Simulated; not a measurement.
# The substitutional impurity Rb_Al in AlN (P6_3mc) at charge 0, part 2 of 2

One charge state (0) of a substitutional impurity in AlN (P6_3mc), run in a cell of 72 host atoms with 1 Al taken out and 1 Rb put in.

Plane-wave PAW DFT, r2SCAN; relaxation and single points of a defect supercell.

So far: Set-up; Relaxation, r2SCAN.

## 2. Relaxation, r2SCAN (continued)

Level of this step: plane-wave PAW DFT, r2SCAN; relaxation of all atoms of a defect supercell; PAW set soft_1.

Step by step:

| step | energy less that of the first step (eV) | largest force component (eV/Å) |
| --- | --- | --- |
| 1 | 0.0000 | 11.1993 |
| 2 | -6.6319 | 5.4696 |
| 3 | -9.9225 | 2.1633 |
| 4 | -10.7844 | 0.5387 |
| 5 | -10.8574 | 0.5779 |
| 6 | -10.8448 | 0.7018 |
| 7 | -10.9117 | 0.1907 |
| 8 | -10.8885 | 0.4097 |
| 9 | -10.9223 | 0.0904 |
| 10 | -10.9146 | 0.1979 |
| 11 | -10.9240 | 0.0515 |
| 12 | -10.9214 | 0.1155 |
| 13 | -10.9249 | 0.0103 |

Relaxation steps 6, 8, 10, 12 were tried and not accepted.

The atoms that moved most (Å, from the sites as typed, ahead of the random displacement):

| atom | dx | dy | dz | length |
| --- | --- | --- | --- | --- |
| N40 | -0.004 | -0.006 | 0.673 | 0.673 |
| N43 | -0.005 | 0.443 | -0.210 | 0.491 |
| N35 | 0.385 | -0.222 | -0.206 | 0.490 |
| N11 | -0.304 | -0.168 | -0.165 | 0.385 |
| Al38 | -0.011 | -0.007 | -0.195 | 0.195 |
| Al41 | -0.003 | 0.038 | -0.164 | 0.169 |
| Rb34 | 0.110 | 0.058 | 0.113 | 0.169 |
| Al33 | 0.034 | -0.021 | -0.157 | 0.162 |

The largest force component ends at 0.0103 eV/Å, within the tolerance of 0.02 eV/Å. The energy fell by 10.92 eV, counted from the randomly displaced start.

Neighbours of Rb34 at the end:

| atom | distance (Å) |
| --- | --- |
| N35 | 2.357 |
| N43 | 2.365 |
| N11 | 2.426 |
| N40 | 2.463 |
| Al58 | 3.070 |
| Al66 | 3.075 |
| Al37 | 3.082 |
| Al45 | 3.086 |

## 3. Single point on the relaxed structure

The relaxed structure is kept and the sampling changed to a 2×2×2 shifted mesh. This run also reports how far each state near the gap is spread, and the spin density at the nuclei.

The sampling is now a 2×2×2 shifted mesh.

The input, q0_M2.point/input.yaml:

```yaml
crystal:
  checkpoint: "../q0_M2.relax.run"
  host: checkpoint
basis:
  ecutwfc: 500
  xc_grid: 2
hamiltonian:
  xc: r2scan
  pseudopotentials: { kind: paw, paw: { folder: soft_1 } }
kpoints:
  mp_grid: { grid: [2, 2, 2], shift: [0.5, 0.5, 0.5] }
magnetization:
  spin_polarized: true
  initial_magnetization: 2
  spin_locking: { lock_magnetization: hard }
scf:
  occupations: { method: fermi_dirac, width: 0.01 }
  max_iter: 60
output:
  forces: true
  eigenvalues: true
  charged_corrections:
    epsilon: [4.49, 4.49, 4.72]
    static_epsilon: [8.15, 8.15, 9.65]
    defect_position: [0.444444, 0.555556, 0.499602]
  eigenstates: { localisation: true }
  populations: true
  efg: {}
  band_densities: [{ bands: [v1, v1] }, { bands: [c1, c1] }]
  write_density: true
  write_potential: true
  volumetric_format: npy
checkpoint:
  read: "../q0_M2.relax.run"
  write: "../q0_M2.point.run"
  compress: false
  write_wavefunctions: false
  write_every: 100000
```

Command:

```bash
$ dft run input.yaml --threads 4 --pin off --max-ram 15073MiB --backend cpu --events-out ev --progress --plain --runs-dir out
```

Numbers of over 12 decimals in the logs are rounded to 6 here.

The log of the run:

```text
[...]
crystal.checkpoint: the structure is that of <dir>, a `relax` run, at its step 13: its result, under r2scan at a charge of 0 e; 72 atoms read, 0 with a starting moment; crystal.structure_sha256 for this input is
Rb: output.efg is read without spin–orbit coupling, which moves field gradients at and beside such atoms by some per cent and up to a factor of two; PAW files take it under magnetization.noncollinear and magnetization.spin_orbit
[...]
Crystal: 72 atoms, lattice volume = 748.907 Å³
Basis set: ecut = 500 eV, 18913 PW (Γ), exchange–correlation on 144×144×150 points (8 copies of the dense FFT grid, shifted against one another)
Bands: 220, of which v1, the nominal top of the filled ones, is band 147 counted from 1 (146 counted from 0)
Symmetry: 1 space group operations
[...]
k-points: 4 of 8 (time reversal used)
[...]
Stability of the state it starts from, as read at its close in the collinear treatment: not read, because the mixer in use, unlike msr1, does not test its closes by its own steps (another_mixer); its run was given moments
Starting moments: Σ|m| = 2 μB on 72 of 72 sites; this step starts from the density that it was given
[...]
SCF iter  12: F=-36152.179843 eV  HF=-36152.179843 eV  |F-HF|=1.28e-8  |Δ(HF+E_count)|=   1.73e-8  Δρ=1.20e-6 (↑1.05e-6 ↓1.20e-6)  dr2=1.98e-8  dr2_τ=2.68e-10  dr2_m=1.28e-9  M=2.000 μB ∫|m|=2.234 μB  ethr=3.40e-11  ⟨swp⟩=18.1  Hψ=13321  notcnv=0
SCF 1 converged in 12 iterations: F = -36152.179843 eV  dr2 = 1.98e-8
[...]
this state was not tested for a lower state beside it, because the mixer in use, unlike msr1, does not test its closes by its own steps (another_mixer; see scf.mixing.algorithm and scf.lower_state_search)
SCF converged after 12 iterations
Magnetization: 2.0000 μB (148.0000 up, 146.0000 down)
Absolute magnetization: 2.2374 μB (∫|ρ↑−ρ↓|, with the PAW one-centre terms)
[...]
Per-site moments (μB) at R_I (Å): [(2.8568336742060832e-5, 0.769841), (0.000531808, 0.748136), (0.00334556, 0.775249), [... 69 left out ...]
Free energy (F): -36152.179843 eV
[...]
Internal energy: -36152.179843 eV  (E = F + TS)
E sigma→0 (E₀):  -36152.179843 eV
Fermi energy:    8.261262 (↑ 10.192230, ↓ 8.261262) eV
[...]
--- Forces (eV/Å), atoms counted from 1 ---
  atom   1  Al     0.02214783    -0.02825752    -0.02417544
  atom   2  Al    -0.01987540    -0.01631169     0.00665311
  [... 6 atoms left out ...]
  atom   9  Al     0.05771619     0.00133091    -0.09519919
  atom  10  Al    -0.07012458     0.06274823     0.01027379
  atom  11  N      0.04418411    -0.10681520     0.09123818
  [... 22 atoms left out ...]
  atom  34  Rb    -0.07245058     0.03098902    -0.21014116
  atom  35  N      0.06002848    -0.04039451     0.02276640
  atom  36  N     -0.04304940     0.01652130     0.01936308
  [... 3 atoms left out ...]
  atom  40  N     -0.05701335     0.03501309     0.11078203
  [... 1 atom left out ...]
  atom  42  Al    -0.01165119     0.00798533    -0.01655598
  atom  43  N      0.08021309     0.01785883     0.07510953
  [... 29 atoms left out ...]
  max |Σ_I F_I| component: 2.87e-2 eV/Å
--- PAW observables at the nuclei: V_zz in 10²¹ V/m², potentials from the cell's mean, atoms counted from 1 ---
  [... 2 lines on atoms farther from the defect left out ...]
  atom   2  Al V_zz =    -1.780177   η = 0.5326   by run symmetry: allowed
            electrostatic potential = -1231.447654 V   contact ρ = 10108.385664 e/Å³   contact ρ_s (e/Å³): all electrons -0.050821, valence -0.052182
  [... 12 lines on atoms farther from the defect left out ...]
  atom   9  Al V_zz =    +0.918234   η = 0.9728   by run symmetry: allowed
[...]
atom  10  Al V_zz =    -1.850446   η = 0.5019   by run symmetry: allowed
[...]
atom  11  N  V_zz =    +0.830246   η = 0.2626   by run symmetry: allowed
[...]
atom  34  Rb V_zz =   -10.229728   η = 0.5459   by run symmetry: allowed
[...]
atom  35  N  V_zz =    +7.131602   η = 0.0501   by run symmetry: allowed
[...]
atom  36  N  V_zz =    +0.488345   η = 0.4506   by run symmetry: allowed
[...]
atom  40  N  V_zz =    -2.109106   η = 0.0592   by run symmetry: allowed
[...]
atom  42  Al V_zz =    -1.392422   η = 0.2820   by run symmetry: allowed
[...]
atom  43  N  V_zz =    +7.348657   η = 0.0406   by run symmetry: allowed
[...]
--- Band table (eV; the first three rows and the last of 8) ---
[...]
[... further k-points left out ...]
--- Löwdin populations: 72 sites ---
  site symbol       q [e]    m [muB]
     0     Al      1.8573    -0.0001
     1     Al      1.8938    -0.0091
  [... 6 atoms left out ...]
     8     Al      1.8807    -0.0053
     9     Al      1.8929    -0.0096
    10      N      6.0776     0.2508
  [... 22 atoms left out ...]
    33     Rb      7.8818     0.0745
    34      N      5.8778     0.7020
    35      N      6.0428     0.0280
  [... 3 atoms left out ...]
    39      N      6.1318     0.0347
  [... 1 atom left out ...]
    41     Al      1.8920    -0.0177
    42      N      5.8690     0.7167
  [... 29 atoms left out ...]
  spilling = 0.008582 (of n_electrons = 294.000000)
--- Band densities, each state counted as filled ---
  window                                       electrons  max residual (eV)  cut levels
  bands: [v1, v1]                    1.000000 + 1.000000             3.3e-4           0
  bands: [c1, c1]                    1.000000 + 1.000000             3.2e-4           0
```

Elapsed: 4.1 min, on 4 threads of Arm Neoverse V1, shared host; peak memory 4.6 GiB; 15 min of CPU time.

Under r2SCAN at a 2×2×2 shifted mesh the largest force component on this structure is 0.21 eV/Å, so it isn't at rest in these settings.

States next to the filling edge at the first k-point, on the run's own zero (eigenstates.tsv). The participation number counts the atoms that a state is spread over, of 72; bands count from 0.

| spin | band | energy (eV) | occupation | participation | largest share on | share |
| --- | --- | --- | --- | --- | --- | --- |
| down | 140 | 6.742 | 1.00 | 37.8 | N47 | 0.06 |
| down | 141 | 6.780 | 1.00 | 34.2 | N11 | 0.08 |
| down | 142 | 6.829 | 1.00 | 28.4 | N40 | 0.09 |
| down | 143 | 6.926 | 1.00 | 25.2 | N11 | 0.11 |
| down | 144 | 7.740 | 1.00 | 4.9 | N40 | 0.43 |
| down | 145 | 7.996 | 1.00 | 4.3 | N11 | 0.45 |
| down | 146 | 8.527 | 0.00 | 7.2 | N43 | 0.26 |
| down | 147 | 8.871 | 0.00 | 4.8 | N35 | 0.32 |
| down | 148 | 13.021 | 0.00 | 56.1 | Al69 | 0.03 |
| down | 149 | 13.132 | 0.00 | 58.2 | Al29 | 0.03 |
| down | 150 | 13.225 | 0.00 | 58.4 | Al45 | 0.03 |
| up | 142 | 6.729 | 1.00 | 29.7 | N43 | 0.10 |
| up | 143 | 6.786 | 1.00 | 22.4 | N39 | 0.12 |
| up | 144 | 6.862 | 1.00 | 25.7 | N35 | 0.12 |
| up | 145 | 6.944 | 1.00 | 19.6 | N43 | 0.11 |
| up | 146 | 7.547 | 1.00 | 3.6 | N11 | 0.51 |
| up | 147 | 7.770 | 1.00 | 4.7 | N40 | 0.44 |
| up | 148 | 13.006 | 0.00 | 55.7 | Al69 | 0.03 |
| up | 149 | 13.091 | 0.00 | 57.8 | N19 | 0.03 |
| up | 150 | 13.209 | 0.00 | 58.0 | Al45 | 0.04 |
| up | 151 | 13.258 | 0.00 | 57.7 | Al58 | 0.04 |
| up | 152 | 13.393 | 0.00 | 57.6 | Al18 | 0.04 |

Under r2SCAN at the first k-point of a 2×2×2 shifted mesh, the highest filled state is spin down, spread over 4 of 72 atoms, and the lowest empty one, 0.53 eV above it, is spin down, spread over 7 of 72 atoms.

Löwdin populations of the atoms near the centre, and their excess over far atoms of the same element, which can also hold differences between inequivalent host sites (the log counts sites from 0):

| atom | distance from the centre (Å) | electrons | excess |
| --- | --- | --- | --- |
| Rb34 | 0.17 | 7.882 | - |
| N11 | 2.27 | 6.078 | 0.006 |
| N43 | 2.38 | 5.869 | -0.203 |
| N35 | 2.38 | 5.878 | -0.194 |
| N40 | 2.57 | 6.132 | 0.060 |
| N36 | 3.09 | 6.043 | -0.029 |
| Al2 | 3.13 | 1.894 | 0.036 |
| Al10 | 3.13 | 1.893 | 0.035 |

The largest moments in the atoms' spheres: N43 0.49, N35 0.48, N11 0.17, Rb34 0.09, N27 0.08, N59 0.07 μB.

Isotropic hyperfine couplings from the contact spin densities (Fermi contact term with core polarisation, no dipolar part), the largest:

| atom | isotope | distance from the centre (Å) | contact spin density (e/Å³) | A (MHz) |
| --- | --- | --- | --- | --- |
| Rb34 | 85Rb | 0.17 | 2.42 | 77.8 |
| N43 | 14N | 2.38 | 0.671 | 16.1 |
| N35 | 14N | 2.38 | 0.657 | 15.7 |
| Al66 | 27Al | 3.18 | -0.154 | -13.3 |
| Al58 | 27Al | 3.18 | -0.152 | -13.1 |
| Al42 | 27Al | 3.17 | -0.126 | -10.9 |
| Al41 | 27Al | 3.22 | -0.121 | -10.4 |
| Al26 | 27Al | 3.17 | -0.120 | -10.3 |
| Al33 | 27Al | 3.22 | -0.119 | -10.3 |
| N11 | 14N | 2.27 | 0.203 | 4.9 |

Spin density in the ac plane at fractional y = 0.556, through the centre, with atoms of Al and N and Rb within 0.45 Å of it.

Ten even steps from '0' (-0.49 × 1e-2 e/Å³) to '9' (4.75 × 1e-2 e/Å³), each cell a mean:
```
00000000000000000000000000
00000000000100000000000000
00000000001111000000000000
00000000011221100000000000
00000000012652100000000000
00110000012541000000100000
00110000013851100000100000
00110000011221100000000000
00111000001001100000000000
00010000112101110000000000
00000001135314210000000000
11000011124246201100001100
11100012212696123200011101
11000023212552135200001101
11000012211111133100001100
00000001111100111000000000
00000000000110000000001000
00111000001221000011111000
00011100012552100111210000
00111000112432100011110000
01110000112321100000111000
00000000011111000000111000
00000000001110000000000000
00000000000000000000000000
```
Columns run along a (9.3 Å), rows up along c (10.0 Å). Atoms in or near the plane, at fractional coordinates: Al at (0.11, 0.50), N at (0.11, 0.19), Al at (0.11, 0.00), N at (0.11, 0.69), Rb at (0.46, 0.51), N at (0.44, 0.19), Al at (0.44, 0.98), N at (0.44, 0.76), Al at (0.79, 0.50), N at (0.78, 0.19), Al at (0.78, 0.00), N at (0.77, 0.69).

Valence density in the ac plane at fractional y = 0.556, through the centre, with atoms of Al and N and Rb within 0.45 Å of it. It is the smooth field of the valence electrons, not physical close to the nuclei.

Ten even steps from '_' (0.0 e/Å³) to '@' (3.4 e/Å³), each cell a mean:
```
____________......____________......__________......
____________....________________..____________......
____________________________________________________
____________________..::....________________________
__________________..==##**--..______________________
__..::--::..______::##@@@@++..______..::--::..______
..==%%%%++..______..==####--..____..--##%%**::______
..==@@@@**::________..::::..________--%%@@##::______
__::++++--..________________________..==**==..______
____......__________..::--::__________......________
__________________..==++++==::______________________
__________________::++====++--______________________
__________________..==++++==::________________......
____________________..----::__________________......
____________________________________________________
____________________________________________________
____________________________________________________
__..::::..__________::--::..________..::--::..______
..==%%%%++..______..++%%##==..______::**%%##--..____
..++@@@@**..______::**@@@@==..______::##@@%%--..____
__::++**--..______..--++++::________..==**++::______
__........__________......____________..::..________
____________________________________________________
____________________________________________________
```
Columns run along a (9.3 Å), rows up along c (10.0 Å). Atoms in or near the plane, at fractional coordinates: Al at (0.11, 0.50), N at (0.11, 0.19), Al at (0.11, 0.00), N at (0.11, 0.69), Rb at (0.46, 0.51), N at (0.44, 0.19), Al at (0.44, 0.98), N at (0.44, 0.76), Al at (0.79, 0.50), N at (0.78, 0.19), Al at (0.78, 0.00), N at (0.77, 0.69).

Electrostatic potential energy in the ac plane at fractional y = 0.556, through the centre, with atoms of Al and N and Rb within 0.45 Å of it. With pseudopotentials it is smooth inside the atoms' cores, unlike the true potential.

Ten even steps from '0' (-41 eV) to '9' (11 eV), each cell a mean:
```
77897799978997799877986899
97667899986777899986668999
99889999998778999999889999
99999999999899999999999999
99999988896347988899999888
89778877883005877898789877
86214888895237988872038878
95003899999889999971027999
98547999999999999996469999
98778999997557899998778999
86776899972001689976776899
77997799970000589868996899
77897799982001699877986899
97667899997557899987667999
99889999999999999999889999
99999999999999999999999999
99999988999999988999999888
89779987898779987898789877
86215887884126877884137878
95004998983005988972016999
98447999997458999996358999
98778999999889999998778999
86776899987667999977877899
77997799977986899868996899
```
Columns run along a (9.3 Å; values clipped at the 3rd and 97th percentile), rows up along c (10.0 Å). Atoms in or near the plane, at fractional coordinates: Al at (0.11, 0.50), N at (0.11, 0.19), Al at (0.11, 0.00), N at (0.11, 0.69), Rb at (0.46, 0.51), N at (0.44, 0.19), Al at (0.44, 0.98), N at (0.44, 0.76), Al at (0.79, 0.50), N at (0.78, 0.19), Al at (0.78, 0.00), N at (0.77, 0.69).

From the caveats of place-levels on the r2SCAN run of this state at a 2×2×2 shifted mesh, each cut to its opening words:

- charge 0 (2 μB): its alignment with the host at atomic sites is doubtful: the mean over the far sites moves by -0.0743 eV from their farther parts to their nearer, more than [...]
- charge 0 (2 μB): its displacements don't fall off away from the defect: farther atoms stand 0.032 Å off the host's places
- charge 0 (2 μB): flagged: stability check not made

## 4. Outcome

| Quantity | Value |
| --- | --- |
| charge | 0 |
| total moment | 2.00 μB, locked in the input |
| energy gained in the first finished relaxation of this state as set up | 10.92 eV, from the randomly displaced start |
| largest displacement from the ideal sites | 0.67 Å |
| neighbours of Rb34 | N 2.36, N 2.37, N 2.43, N 2.46, Al 3.07, Al 3.07, Al 3.08, Al 3.09 Å |
| move of Rb34 off its site | 0.17 Å |
| highest filled state at the first k-point | spin down, spread over 4 of 72 atoms |
| lowest empty state at the first k-point | 0.53 eV above it, spin down, spread over 7 of 72 atoms |
| largest moment in an atom's sphere | 0.49 μB on N43; 1 other comes within a tenth of that |

In words: At charge 0 the cell relaxes by 10.92 eV from its start (a figure that depends in part on that start) in its first finished relaxation; after the last one (r2SCAN) atoms stand up to 0.67 Å from the ideal sites; at the first k-point the highest filled state is spread over 4 of 72 atoms and the lowest empty one lies 0.53 eV above it. place-levels (r2SCAN) holds charge 0 at 2 μB (lowest) and 0 μB (0.65 eV over the lowest), and puts (+1/0) at 0.72 eV and (0/−1) at 1.53 eV above the valence top, with a gap of 4.88 eV. The energy fell by 10.925 eV from the randomly displaced start; against the sites as typed, N40 ends farthest off, by 0.67 Å. What this leaves open: r2SCAN makes the gap too small and tends to spread out bound carriers; force components of up to 0.21 eV/Å remain in a run at the final settings.

[Logs are printed without paths, hosts, clocks, repeated set-up lines and the standing remarks that a program may print on its own settings, such as how far it seeks lower states.]

[Hosts, paths, dates, database ids (printed as entryN), source tags and the programs' standing remarks are cut or masked in the printed files.]

[A defect's name tells the site on which it was built; relaxed atoms can leave that site.]

[For some hosts the program warned that the k-mesh of the response run may be too coarse for force constants and the static dielectric constant; such warnings are not shown here.]
